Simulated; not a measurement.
**Angle-resolved view of monolayer LaTe2**

How far below the vacuum do the levels of monolayer LaTe2 lie, and where along the normal do they sit?

Method: DFT, PBEsol+U, plane-wave PAW, default files, scalar-relativistic, in the first sound run; inputs show where later runs differ.

This is a report of a sequence of runs, with most program output left out.

**1. Starting point**

Symmetry: P4/nmm, No. 129, tetragonal system. The conventional cell has a = 4.556 Å, b = 4.556 Å, c = 9.176 Å, α = 90.00°, β = 90.00°, γ = 90.00°. Nearest to La lie 9 Te at 3.32 to 3.40 Å. Te has 5 La at 3.32 to 3.33 Å nearest. Nearest to Te lie 4 Te at 3.22 Å and 4 La at 3.40 Å. Farther neighbours and most contacts between anions are not listed.

Coordinates:

```cif
data_structure
_symmetry_space_group_name_H-M 'P 1'
_symmetry_Int_Tables_number 1
_cell_length_a 4.5560
_cell_length_b 4.5560
_cell_length_c 9.1760
_cell_angle_alpha 90.000
_cell_angle_beta 90.000
_cell_angle_gamma 90.000
_cell_volume 190.47
loop_
_atom_site_label
_atom_site_type_symbol
_atom_site_fract_x
_atom_site_fract_y
_atom_site_fract_z
_atom_site_occupancy
La1 La 0.00000 0.50000 0.72500 1
La2 La 0.50000 0.00000 0.27500 1
Te3 Te 0.00000 0.50000 0.36200 1
Te4 Te 0.50000 0.00000 0.63800 1
Te5 Te 0.50000 0.50000 0.00000 1
Te6 Te 0.00000 0.00000 0.00000 1
```

**2. The crystal that the slab is cut from**

The crystal itself, as given and without relaxation, is the reference for what the surface changes.

input.yaml

```yaml
crystal:
  lattice:
    - [4.556, 0.0, 0.0]
    - [0.0, 4.556, 0.0]
    - [0.0, 0.0, 9.176]
  atoms:
    - { symbol: La, position: [0.0, 0.5, 0.725] }
    - { symbol: La, position: [0.5, 0.0, 0.275] }
    - { symbol: Te, position: [0.0, 0.5, 0.362] }
    - { symbol: Te, position: [0.5, 0.0, 0.638] }
    - { symbol: Te, position: [0.5, 0.5, 0.0] }
    - { symbol: Te, position: [0.0, 0.0, 0.0] }
kpoints:
  mp_grid: { grid: [6, 6, 4] }
scf:
  occupations: { method: fermi_dirac, width: 0.02 }
  n_extra_bands: 4
hamiltonian:
  xc: pbesol
  pseudopotentials: { kind: paw }
  hubbard: [{ species: La, l: f, u_eff: 6 }]
output:
  forces: true
  stress: true
```

The run is started by

```
$ dft run input.yaml --threads 4 --pin off --max-ram 8192MiB --backend cpu --events-out ev --progress --plain --runs-dir out
```

Run time: 6.8 s. Hardware: 4 threads of Arm Neoverse V1, shared host; peak memory 0.89 GiB.

This step gave:

```yaml
free_energy: -39936.1986 eV
energy_at_zero_smearing: -39936.1971 eV
smearing_term_ts: 0.002888 eV
fermi_energy: 11.00 eV
symmetry_operations: 16
pressure: -0.9467 GPa
```

Forces of up to 0.18 eV/Å remain, so this geometry is not at rest at this level.

**3. Relaxation**

System of this step: LaTe2. The cell holds 6 atoms: 4 Te and 2 La. Its edges and angles: a = 4.556 Å, b = 4.556 Å, c = 21.643 Å, α = 90.0°, β = 90.0°, γ = 90.0°. It derives from LaTe2. How the cell was made: sheets cut from a layered crystal; 1 sheet. Regions: L1, 1 atom (1 Te); L2, 1 atom (1 La); L3, 2 atoms (2 Te); rest, 2 atoms (1 La and 1 Te). Vacuum lies along c.

The cut or typed positions aren't at rest, and spectra shift with geometry, so the relaxation comes first. A dispersion term is on.

input.yaml

```yaml
crystal:
  lattice:
    - [4.556, 0.0, 0.0]
    - [0.0, 4.556, 0.0]
    - [0.0, 0.0, 21.643424]
  atoms:
    - { symbol: Te, position: [0.0, 0.5, 0.653474423] }
    - { symbol: La, position: [0.5, 0.0, 0.616589686] }
    - { symbol: Te, position: [0.5, 0.5, 0.5] }
    - { symbol: Te, position: [0.0, 0.0, 0.5] }
    - { symbol: La, position: [0.0, 0.5, 0.383410314] }
    - { symbol: Te, position: [0.5, 0.0, 0.346525577] }
kpoints:
  mp_grid: { grid: [6, 6, 1] }
scf:
  occupations: { method: fermi_dirac, width: 0.02 }
  n_extra_bands: 8
hamiltonian:
  xc: pbesol
  pseudopotentials: { kind: paw }
  dispersion: d3bj
  hubbard: [{ species: La, l: f, u_eff: 6 }]
output:
  forces: true
  write_potential: true
  volumetric_format: []
relax:
  f_tol: 0.03
  max_steps: 45
```

The job ended after 18 s (4 threads; peak memory 1.1 GiB).

Relaxation path:

```
step  energy less that of the first step (eV)  largest force component (eV/Å)
   1                                   0.0000                          0.5983
   2                                  -0.0099                          0.6752
   3                                  -0.0660                          0.0854
   4                                  -0.0667                          0.0260
```

Forces are held to the 16 operations that the run works with; a distortion that breaks them can't arise in this run.

The atoms that moved most (Å):

```
atom     dx     dy      dz  length
 La2  0.000  0.000  -0.109   0.109
 La5  0.000  0.000   0.109   0.109
```

The relaxed structure:

```xyz
6
Lattice="4.5560 0.0000 0.0000 0.0000 4.5560 0.0000 0.0000 0.0000 21.6434" Properties=species:S:1:pos:R:3
Te    0.0000    2.2780   14.1443
La    2.2780    0.0000   13.2359
Te    2.2780    2.2780   10.8217
Te    0.0000    0.0000   10.8217
La    0.0000    2.2780    8.4075
Te    2.2780    0.0000    7.4991
```

Numbers from this step:

```yaml
free_energy: -39937.2167 eV
energy_at_zero_smearing: -39937.2164 eV
smearing_term_ts: 5.19e-4 eV
fermi_energy: 1.927 eV
work_function_upper_face: 4.699 eV
work_function_lower_face: 4.699 eV
```

The relaxation ends 11 meV an atom lower, with a largest force component of 0.026 eV/Å.

**4. Bands by layer**

The main run: bands along the zone's path, the projected DOS and the planar potential.

input.yaml

```yaml
crystal:
  lattice:
    - [4.556, 0.0, 0.0]
    - [0.0, 4.556, 0.0]
    - [0.0, 0.0, 21.643424]
  atoms:
    - { symbol: Te, position: [0.0, 0.5, 0.6535157332] }
    - { symbol: La, position: [0.5, 0.0, 0.6115439843] }
    - { symbol: Te, position: [0.5, 0.5, 0.5] }
    - { symbol: Te, position: [0.0, 0.0, 0.5] }
    - { symbol: La, position: [0.0, 0.5, 0.3884560157] }
    - { symbol: Te, position: [0.5, 0.0, 0.3464842668] }
kpoints:
  mp_grid: { grid: [6, 6, 1] }
scf:
  occupations: { method: fermi_dirac, width: 0.02 }
  n_extra_bands: 12
hamiltonian:
  xc: pbesol
  pseudopotentials: { kind: paw }
  hubbard: [{ species: La, l: f, u_eff: 6 }]
output:
  forces: true
  write_potential: true
  volumetric_format: []
  efg: { contact_densities: true }
  dos:
    projected: true
    de: 0.05
    e_range: [-30, 12]
    method: { smearing: { sigma: 0.12, scheme: gaussian } }
  eigenstates:
    kpoints:
      - [0.5, 0.5, 0.0]
      - [0.475, 0.475, 0.0]
      - [0.45, 0.45, 0.0]
      - [0.425, 0.425, 0.0]
      - [0.4, 0.4, 0.0]
      - [0.375, 0.375, 0.0]
      # [... 40 more points ...]
      - [0.5, 0.42857143, 0.0]
      - [0.5, 0.46428571, 0.0]
    e_range: [-8.0, 6.0]
    unfold:
      supercell_matrix: [[1, 0, 0], [0, 1, 0], [0, 0, 1]]
      layers:
        axis: 3
        edges: [0.161671, 0.444228, 0.444328, 0.555672, 0.555772, 0.838329]
```

It took 25 s on 4 threads; peak memory 1.8 GiB; 94 s of CPU time.

This step gave:

```yaml
free_energy: -39935.1355 eV
energy_at_zero_smearing: -39935.1352 eV
zero_of_energy: Fermi level
share_of_occupied_states_in_no_projected_shell: 0.0045 of the occupied states in the window
dos_at_the_fermi_level: 1.668 states/eV/cell
```

A(k,E), total over k along the path and E. Zero: Fermi level.

Values in eV⁻¹, 12 rows by 16 columns, each cell a mean:
```
3.9 3.3 4.5 4.8 4.1 4.0 3.7 4.4 3.8 3.3 3.6 4.9 5.1 4.2 3.0 3.8
3.0 3.3 3.6 3.9 4.0 4.6 5.1 4.4 2.9 3.6 4.0 3.2 2.9 2.7 3.1 3.0
0.2 0.9 0.4 0.9 2.0 2.1 2.2 2.0 2.0 0.9 0.4 0.3 0.3 0.9 1.2 0.2
0.1 0.2 0.8 0.2 0.3 1.3 1.4 1.7 1.9 0.5 0.3 0.3 0.8 1.4 0.2 0.1
1.0 1.7 1.9 1.5 1.8 2.3 3.6 2.7 1.8 3.3 2.3 2.1 3.0 2.1 1.8 1.0
2.2 1.5 2.2 4.0 4.8 4.2 2.7 3.6 4.6 3.6 3.4 3.6 2.5 1.3 1.2 2.2
4.8 4.3 3.6 3.4 2.5 1.2 1.1 1.2 1.3 1.7 3.8 4.1 2.4 3.2 4.3 4.8
0.6 1.0 1.6 1.4 1.0 1.2 0.5 0.7 1.5 2.7 2.2 2.3 3.1 2.1 1.3 0.6
0.1 0.4 0.8 0.5 1.3 2.0 2.6 2.5 1.7 1.0 0.8 0.6 1.0 1.6 0.2 0.1
1.9 1.6 1.0 0.9 0.4 0.1 0.1 0.1 0.1 0.1 0.1 0.1 0.1 0.6 1.9 1.9
0.2 0.1 0.1 0.1 0.0 0.0 0.0 0.0 0.0 0.0 0.0 0.0 0.0 0.1 0.1 0.2
0.0 0.0 0.0 0.0 0.0 0.0 0.0 0.0 0.0 0.0 0.0 0.0 0.0 0.0 0.0 0.0
```
Columns: k along the path (Å⁻¹) from 0 to 2.35; rows upwards: E (eV) from -7.7 to 3.12.

A(k,E), top over k along the path and E. Zero: Fermi level.

Ten even steps from '_' (0.01 eV⁻¹) to '@' (2.94 eV⁻¹), each cell a mean:
```
--::::++##**++++**####**--++####++==----==++****##**==..::--
%%%%******##%%##++==--==++++========++##@@@@@@@@##++++##%%%%
----==++++++++++==++########==::..::++##++======++++++------
____......::--====----------==++**##++::::::::....____..____
______________..----..........::::..________________..______
__________________..----::--==..__________________..________
____________________....::..__....______________..__________
________........________________..::::::--------..__________
....----::::....::----++##++----::----::::....::======--....
====::::::--==++**%%@@%%##%%@@%%++--::::....::..____..::====
--::::--==++++****++----------++####++======++==--::::::::--
@@@@%%##**++++==--::::......::....::--++++====++**##%%@@@@@@
::::::::::::::....______________....__....::______..::::::::
______......______________________..::..____....----::______
__________............................::--------..__________
______________________..........____________________________
____________________________________________________________
____________________________________________________________
____________________________________________________________
____________________________________________________________
____________________________________________________________
____________________________________________________________
```
Columns: k along the path (Å⁻¹) from 0 to 2.35; rows upwards: E (eV) from -7.7 to 3.12.

A(k,E), middle over k along the path and E. Zero: Fermi level.

Ten even steps from '0' (0.01 eV⁻¹) to '9' (2.81 eV⁻¹), each cell a mean:
```
000111112332123211000111111000
332112321113542111112222111233
754421223345552101121111111267
022134322222223332110000001620
002100023322321000000000016000
000200000025456200000000051000
000020000030001640000000510000
000012000200000055111124300000
000003113211111114611014110000
000000323111111111352162000000
000001241100000112247731000000
001111363222222101259833221100
554322434100000011366720002455
011223201300000136841173343100
000024222474346885223348300000
000130001358997521100001830000
002311344210000000000000176100
787444200000000000000000003987
321000000000000000000000000023
000000000000000000000000000000
000000000000000000000000000000
000000000000000000000000000000
```
Columns: k along the path (Å⁻¹) from 0 to 2.35; rows upwards: E (eV) from -7.7 to 3.12.

Peaks of A(k,E) at the labelled points: for each region the eleven nearest the zero at most, each over 6 % of that point's highest, and the highest may be left out; weight and spread sum the levels within three half widths or 0.3 eV, so near peaks share levels. Peaks of the spectral function, the first 40 of 76 rows:

```
point  weight on  E (eV)  A (1/eV)  weight near the peak  rms spread of levels (eV)
    M      total   -5.72     6.382                     2                          0
    M      total   -3.06     6.644                     2                          0
    M      total    -2.4     12.91                     4                      0.005
    M      total   -1.42      6.49                     2                          0
    M      total    1.92     6.931                     2                          0
    M      total    2.34     7.559                     4                      0.139
    M      total     2.6     7.519                     4                      0.139
    M        top   -5.72     0.401                 0.123                          0
    M        top   -3.06     1.539                 0.438                          0
    M        top    -2.4     6.342                 1.978                      0.005
    M        top   -1.42     2.989                 0.922                          0
    M        top    1.92     1.491                 0.392                          0
    M        top    2.34     3.013                 1.703                      0.138
    M        top     2.6      3.32                 1.703                      0.138
    M     middle   -5.72     5.578                 1.754                          0
    M     middle   -3.06     3.557                 1.122                          0
    M     middle   -1.42     0.511                 0.155                          0
    M     middle    1.92     3.946                 1.215                          0
    M     middle    2.32      1.55                 0.592                      0.131
    M     middle     2.6     0.875                 0.592                      0.131
    Γ      total   -4.26     4.542                     3                      0.096
    Γ      total   -2.46     3.469                     1                          0
    Γ      total      -2     3.658                     1                          0
    Γ      total    -1.3     13.38                     5                      0.047
    Γ      total    0.12     3.538                     1                          0
    Γ      total     0.7      6.66                     2                          0
    Γ      total    1.74      8.52                     4                      0.114
    Γ      total    1.96     5.799                     4                      0.114
    Γ      total    2.26     8.189                     4                      0.157
    Γ      total    2.78     3.922                     1                          0
    Γ        top   -4.24     0.911                 0.376                      0.095
    Γ        top   -2.46     1.074                 0.298                          0
    Γ        top   -1.98     1.716                  0.48                          0
    Γ        top    -1.3     6.154                  2.32                      0.047
    Γ        top    0.12     1.628                 0.478                          0
    Γ        top     0.7     1.392                 0.398                          0
    Γ        top    1.76       3.2                 1.566                      0.114
    Γ        top    2.26      2.51                 1.354                      0.169
    Γ        top    2.78      1.69                 0.445                          0
    Γ     middle   -4.44     5.884                 2.245                      0.084
```

The DOS has structure finer than the step of the table below, so its rows give means over 1 eV, whole bins alone (the curve runs from -19.3 to 2.92 eV). Peaks (eV: height): total -17.3: 38.6, -10.2: 14.1, -2.4: 15.0, 2.3: 12.6; Te 5p -4.3: 4.16, -3.3: 3.53, -2.4: 11.0, -1.4: 5.46; Te 5s -11.5: 2.63, -10.8: 2.46, -10.2: 12.2; La 5d -10.2: 1.13, -2.4: 3.20, 1.7: 7.31, 2.3: 8.99; La 6s -10.3: 0.506, -4.1: 0.518, -2.4: 0.317, 2.3: 0.541.

* holds the states left over by the projection beside any projected weight of its own. Table of DOS by E, zero at the Fermi level; means over each step; 7 of 8 lines; values in states/eV/cell:

```
E (eV)    total   Te 5p    Te 5s    La 5d    La 6s   La 6p*    La 4f
   -18    0.599  0.0108   0.0131   9.9e-4  0.00154        0   1.1e-5
   -17     11.4   0.216   0.0961   0.0168   0.0192        0   2.9e-4
   -16        0       0        0        0        0        0        0
   -15        0       0        0        0        0        0        0
   -14        0       0        0        0        0        0        0
   -13    0.424  0.0123    0.309  0.00938   0.0726   0.0209   6.9e-5
   -12     1.42  0.0927     1.09   0.0817   0.0984   0.0525  0.00136
   -11     1.76  0.0921     1.46    0.133   0.0348   0.0335  0.00361
   -10     4.39  0.0409     3.77    0.323    0.178   0.0637  0.00857
    -9  0.00789       0  0.00741   4.3e-4        0   9.2e-6   3.4e-5
    -8        0       0        0        0        0        0        0
    -7        0       0        0        0        0        0        0
    -6    0.261   0.225  0.00345   0.0200  0.00832  0.00388   7.6e-4
    -5     1.31    1.10   0.0318    0.134   0.0231   0.0175  0.00474
    -4     3.46    2.63   0.0897    0.416    0.255   0.0518   0.0107
    -3     3.97    2.90   0.0793    0.772    0.129   0.0780   0.0160
    -2     7.84    5.74   0.0870     1.72    0.110    0.130   0.0553
    -1     4.62    3.80   0.0712    0.580   0.0386   0.0733   0.0636
     0     1.16   0.835   0.0388    0.216   0.0144   0.0309   0.0203
     1     2.17   0.888   0.0605     1.06   0.0266   0.0860   0.0506
     2     8.99    1.30    0.288     6.35    0.227    0.542    0.280
```

Simulated valence spectra by photon energy, shown to 13 eV, since a deeper line would dwarf them at some energies; the 100 % can be that line's tail at the edge; this run's widths, added to any smearing of the DOS itself: Gaussian 0.1 eV, Lorentzian 0.1 eV plus 0.03 an eV of depth. Table of intensity by binding energy, zero at the Fermi level; values in % of the maximum within 13 eV:

```
binding energy (eV)  21.2 eV  40.8 eV  1486.7 eV  5950 eV
               -1.0    0.582    0.634      0.750    0.639
               -0.5    0.980     1.00       1.19    0.997
                0.0     6.13     5.30       7.15     5.87
                0.5     19.1     17.0       21.5     17.6
                1.0     44.8     42.4       47.7     38.1
                1.5     46.2     45.2       48.5     38.3
                2.0     60.2     62.1       59.6     44.4
                2.5     75.7     75.0       76.3     58.2
                3.0     31.5     26.7       34.7     27.8
                3.5     24.0     20.0       27.0     22.1
                4.0     26.8     20.7       31.7     27.0
                4.5     16.3     12.0       19.8     17.0
                5.0     12.1     8.51       14.5     12.3
                5.5     8.64     5.81       10.8     9.44
                6.0     1.88     1.58       2.74     2.51
                6.5    0.736    0.885       1.46     1.46
                7.0    0.479    0.759       1.30     1.39
                7.5    0.368    0.751       1.38     1.56
                8.0    0.321    0.826       1.67     1.98
                8.5    0.326     1.02       2.32     2.87
                9.0    0.426     1.52       3.99     5.09
                9.5    0.950     3.49       10.8     14.2
               10.0     4.76     17.4       55.6     73.7
               10.5     3.74     13.1       42.6     56.4
               11.0     1.87     6.43       23.6     31.4
               11.5        -     6.43       24.9     33.2
               12.0        -     4.42       16.7     22.2
               12.5        -     3.52       12.9     17.2
```

(Part 1 of 2 ends here.)

[Logs are printed without paths, hosts, clocks, repeated set-up lines and the standing remarks that a program may print on its own settings, such as how far it seeks lower states.]

[Hosts, paths, dates, database ids (printed as entryN), source tags and the programs' standing remarks are cut or masked in the printed files.]

[Maps of the electrostatic potential energy from the program leave out the sawtooth potential of an applied field or a dipole correction, so their vacuum need not be flat; work functions include it.]
